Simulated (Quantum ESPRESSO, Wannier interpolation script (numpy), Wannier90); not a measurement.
# FeNi: intrinsic Hall effects, part 2 of 3

How large a transverse current does the Berry curvature of FeNi drive, and how does it follow the filling?

Quantum ESPRESSO and Wannier90; PBE, plane waves, spinors with spin–orbit coupling; Wannier interpolation.

So far. Step 2 (Self-consistent run): The run ends ferromagnetic, in the typed pattern.

## 7. Check of the interpolation

Level of this step: PBE plane-wave DFT on spinors with spin-orbit coupling, PseudoDojo norm-conserving fully relativistic potentials; Wannier interpolation (Wannier90).

Before any sum the model is held against the path.

Input file w.win:

```
(the same file with)
geninterp = true
```

Run with:

```bash
> OMP_NUM_THREADS=1 postw90.x w > geninterp.out
```

The program printed:

```text
[excerpt: banners, tables of k-points and intermediate centres left out]
                                    SYSTEM
                                    ------
                              Lattice Vectors (Ang)
                    a_1     2.533000   0.000000   0.000000
                    a_2     0.000000   2.533000   0.000000
                    a_3     0.000000   0.000000   3.582000
                   Unit Cell Volume:      22.98243  (Ang^3)
                        Reciprocal-Space Vectors (Ang^-1)
                    b_1     2.480531   0.000000   0.000000
                    b_2     0.000000   2.480531   0.000000
                    b_3     0.000000   0.000000   1.754100
 *----------------------------------------------------------------------------*
 |   Site       Fractional Coordinate          Cartesian Coordinate (Ang)     |
 +----------------------------------------------------------------------------+
 | fe   1   0.00000   0.00000   0.00000   |    0.00000   0.00000   0.00000    |
 | ni   1   0.50000   0.50000   0.50000   |    1.26650   1.26650   1.79100    |
 *----------------------------------------------------------------------------*
 *-------------------------------- POSTW90 -----------------------------------*
 |  Number of Wannier Functions               :                36             |
 |  Number of electrons per state             :                 1             |
 |  Scissor shift applied to conduction bands :             0.000             |
 |  Number of valence bands                   :       not defined             |
 |  Fermi energy (eV)                         :             0.000             |
 |  Output verbosity (1=low, 5=high)          :                 1             |
 |  Timing Level (1=low, 5=high)              :                 1             |
[... cut ...]
 *----------------------------------------------------------------------------*
 *----------------------------------------------------------------------------*
 *------------------------Generic Band Interpolation--------------------------*
 |  Compute Properties at given k-points      :                 T             |
 |  Calculate band gradients                  :                 F             |
 |  Write data into a single file             :                 T             |
 *----------------------------------------------------------------------------*
 *---------------------------------- K-MESH ----------------------------------*
 +----------------------------------------------------------------------------+
 |                    Distance to Nearest-Neighbour Shells                    |
 |                    ------------------------------------                    |
 |          Shell             Distance (Ang^-1)          Multiplicity         |
 |          -----             -----------------          ------------         |
 +----------------------------------------------------------------------------+
 | The b-vectors are chosen automatically                                     |
 | The following shells are used:                       1,  2                 |
 +----------------------------------------------------------------------------+
 |                        Shell   # Nearest-Neighbours                        |
 |                        -----   --------------------                        |
 |                          1               2                                 |
 |                          2               4                                 |
 +----------------------------------------------------------------------------+
 | Completeness relation is fully satisfied [Eq. (B1), PRB 56, 12847 (1997)]  |
 +----------------------------------------------------------------------------+
 |                  b_k Vectors (Ang^-1) and Weights (Ang^2)                  |
 |                  ----------------------------------------                  |
 |            No.         b_k(x)      b_k(y)      b_k(z)        w_b           |
 |            ---        --------------------------------     --------        |
 +----------------------------------------------------------------------------+
 |                           b_k Directions (Ang^-1)                          |
 |                           -----------------------                          |
 |            No.           x           y           z                         |
 |            ---        --------------------------------                     |
 +----------------------------------------------------------------------------+
 Reading restart information from file w.chk :
 written on   at 21:52:06 ... done
 *---------------------------------------------------------------------------*
 |                      Generic Band Interpolation routines                  |
 *---------------------------------------------------------------------------*
 |                                All done.                                  |
 *---------------------------------------------------------------------------*
 *===========================================================================*
 *===========================================================================*
 All done: postw90 exiting
```

Hardware: 1 MPI rank of Intel Xeon Platinum 8259CL at 2.50GHz (Skylake/Cascade Lake), shared host.

Wannier model against the run's bands. The electronic bands at the labelled points (eV, zero at the Fermi level; # counts the bands kept):

```csv
point,#15,#16,#17,#18,#19,#20,#21,#22
Γ,-0.73,-0.60,-0.52,-0.33,0.52,1.79,1.86,2.26
halfway,-0.94,-0.83,-0.72,-0.50,-0.44,0.75,1.58,1.64
X,-1.29,-1.07,-0.78,-0.64,0.69,1.01,1.12,1.40
halfway,-0.92,-0.69,0.76,0.77,0.91,1.45,1.56,1.96
M,0.46,0.79,1.55,1.55,1.90,2.59,2.59,2.60
halfway,-1.23,-1.07,-0.55,0.24,0.27,0.94,1.06,1.65
Γ,-0.73,-0.60,-0.52,-0.33,0.52,1.79,1.86,2.26
halfway,-0.99,-0.90,-0.82,-0.34,-0.33,-0.32,0.95,1.42
Z,-1.34,-1.21,-0.99,-0.89,-0.78,-0.29,0.45,1.02
halfway,-0.97,-0.90,-0.81,-0.76,-0.70,-0.56,1.26,1.34
R,-0.69,-0.40,-0.31,-0.17,-0.16,-0.13,0.67,1.62
```

The same for DFT:

```csv
point,#15,#16,#17,#18,#19,#20,#21,#22
Γ,-0.73,-0.60,-0.52,-0.33,0.52,1.79,1.86,2.26
X,-1.28,-1.07,-0.78,-0.64,0.67,1.00,1.12,1.40
M,0.46,0.80,1.55,1.55,1.89,2.36,2.37,2.37
Γ,-0.73,-0.60,-0.52,-0.33,0.52,1.79,1.86,2.26
Z,-1.34,-1.21,-0.99,-0.89,-0.78,-0.29,0.45,1.02
R,-0.69,-0.40,-0.40,-0.33,-0.28,-0.26,0.66,1.62
```

Numbers from this step:

```yaml
miss_along_the_path_near_the_fermi_energy_r_m_s: 0.0191 eV
miss_along_the_path_near_the_fermi_energy_largest: 0.2364 eV
```

## 8. Hall conductivity by postw90

postw90 sums the same curvature point by point at zero temperature, here on a coarse mesh as a check of size and sign.

Input file w.win:

```
(the same file with)
berry = true
berry_task = ahc
berry_kmesh = 20 20 16
berry_curv_adpt_kmesh = 3
berry_curv_adpt_kmesh_thresh = 200
fermi_energy_min = 17.0052
fermi_energy_max = 19.0052
fermi_energy_step = 0.1
```

Run with:

```bash
> OMP_NUM_THREADS=1 mpirun -n 4 postw90.x w > ahc.out
```

The program printed:

```text
[excerpt: banners, tables of k-points and intermediate centres left out]
                                    SYSTEM
                                    ------
                              Lattice Vectors (Ang)
                    a_1     2.533000   0.000000   0.000000
                    a_2     0.000000   2.533000   0.000000
                    a_3     0.000000   0.000000   3.582000
                   Unit Cell Volume:      22.98243  (Ang^3)
                        Reciprocal-Space Vectors (Ang^-1)
                    b_1     2.480531   0.000000   0.000000
                    b_2     0.000000   2.480531   0.000000
                    b_3     0.000000   0.000000   1.754100
 *----------------------------------------------------------------------------*
 |   Site       Fractional Coordinate          Cartesian Coordinate (Ang)     |
 +----------------------------------------------------------------------------+
 | fe   1   0.00000   0.00000   0.00000   |    0.00000   0.00000   0.00000    |
 | ni   1   0.50000   0.50000   0.50000   |    1.26650   1.26650   1.79100    |
 *----------------------------------------------------------------------------*
 *-------------------------------- POSTW90 -----------------------------------*
 |  Number of Wannier Functions               :                36             |
 |  Number of electrons per state             :                 1             |
 |  Scissor shift applied to conduction bands :             0.000             |
 |  Number of valence bands                   :       not defined             |
 |  Fermi energy     :      21 steps from   17.005 to   19.005 eV             |
 |  Output verbosity (1=low, 5=high)          :                 1             |
 |  Timing Level (1=low, 5=high)              :                 1             |
[... cut ...]
 ==========    -0.0000    -0.0000  -201.7560
 Fermi energy (ev):   18.0052
  Points triggering refinement:    0( 0.00%)
 AHC (S/cm)       x          y          z
 ==========    -0.0001     0.0000  -163.9579
 Fermi energy (ev):   18.1052
  Points triggering refinement:   16( 0.25%)
 AHC (S/cm)       x          y          z
 ==========     0.0000    -0.0000  -141.3457
 Fermi energy (ev):   18.2052
  Points triggering refinement:    0( 0.00%)
 AHC (S/cm)       x          y          z
 ==========     0.0005    -0.0005   -96.9858
 Fermi energy (ev):   18.3052
  Points triggering refinement:   16( 0.25%)
 AHC (S/cm)       x          y          z
 ==========    -0.0000     0.0000   -30.8508
 Fermi energy (ev):   18.4052
  Points triggering refinement:    0( 0.00%)
 AHC (S/cm)       x          y          z
 ==========    -0.0000     0.0000   -50.2602
 Fermi energy (ev):   18.5052
  Points triggering refinement:    0( 0.00%)
 AHC (S/cm)       x          y          z
 ==========    -0.0000     0.0000   -17.4297
 Fermi energy (ev):   18.6052
  Points triggering refinement:    0( 0.00%)
 AHC (S/cm)       x          y          z
 ==========    -0.0000    -0.0000   809.9531
 Fermi energy (ev):   18.7052
  Points triggering refinement:   24( 0.38%)
 AHC (S/cm)       x          y          z
 ==========     0.0000     0.0000   493.5587
 Fermi energy (ev):   18.8052
  Points triggering refinement:    0( 0.00%)
 AHC (S/cm)       x          y          z
 ==========     0.0000     0.0000   526.5386
 Fermi energy (ev):   18.9052
  Points triggering refinement:    8( 0.12%)
 AHC (S/cm)       x          y          z
 ==========     0.0000     0.0000   521.8940
 Fermi energy (ev):   19.0052
  Points triggering refinement:   28( 0.44%)
 AHC (S/cm)       x          y          z
 ==========     0.0000     0.0000   132.6122
 *===========================================================================*
 *===========================================================================*
 All done: postw90 exiting
```

T = 0 K, mesh [20, 20, 16]. The anomalous Hall conductivity, xy by shift of the Fermi energy, zero at the Fermi energy typed for the model:

```csv
shift of the Fermi energy (eV),"anomalous Hall conductivity, xy (S/cm)"
-1.000,-2636
-0.900,-2366
-0.800,-2723
-0.700,-1092
-0.600,-26.6
-0.500,-1041
-0.400,-497
-0.300,-362
-0.200,-243
-0.100,-202
0.000,-164
0.100,-141
0.200,-97
0.300,-30.9
0.400,-50.3
0.500,-17.4
0.600,810
0.700,494
0.800,526
0.900,522
1.000,133
```

The scan is centred on the Fermi energy typed for the model. At zero temperature and on this coarse mesh it is a rough check: at zero shift it gives (0, 0, -164) S/cm, and the dense sum at 300 K, made further on, gives (0, 0, -156) at a Fermi energy moved by +64 meV.

(Continued in part 3 of 3.)

[Logs and program files are shortened in this print: banners, set-up blocks, solver, clock and traceback lines can be left out without a mark of their own.]

[Logs are printed without paths, hosts, clocks, repeated set-up lines and the standing remarks that a program may print on its own settings, such as how far it seeks lower states.]

[Hosts, paths, dates, database ids (printed as entryN), source tags and the programs' standing remarks are cut or masked in the printed files.]

[Where a cell is said to come from a database of computed structures, the database is the Materials Project.]

[Lattice constants of own cells that a recipe calls measured were typed without a cited source.]

[This study's Quantum ESPRESSO runs used version 7.5.]
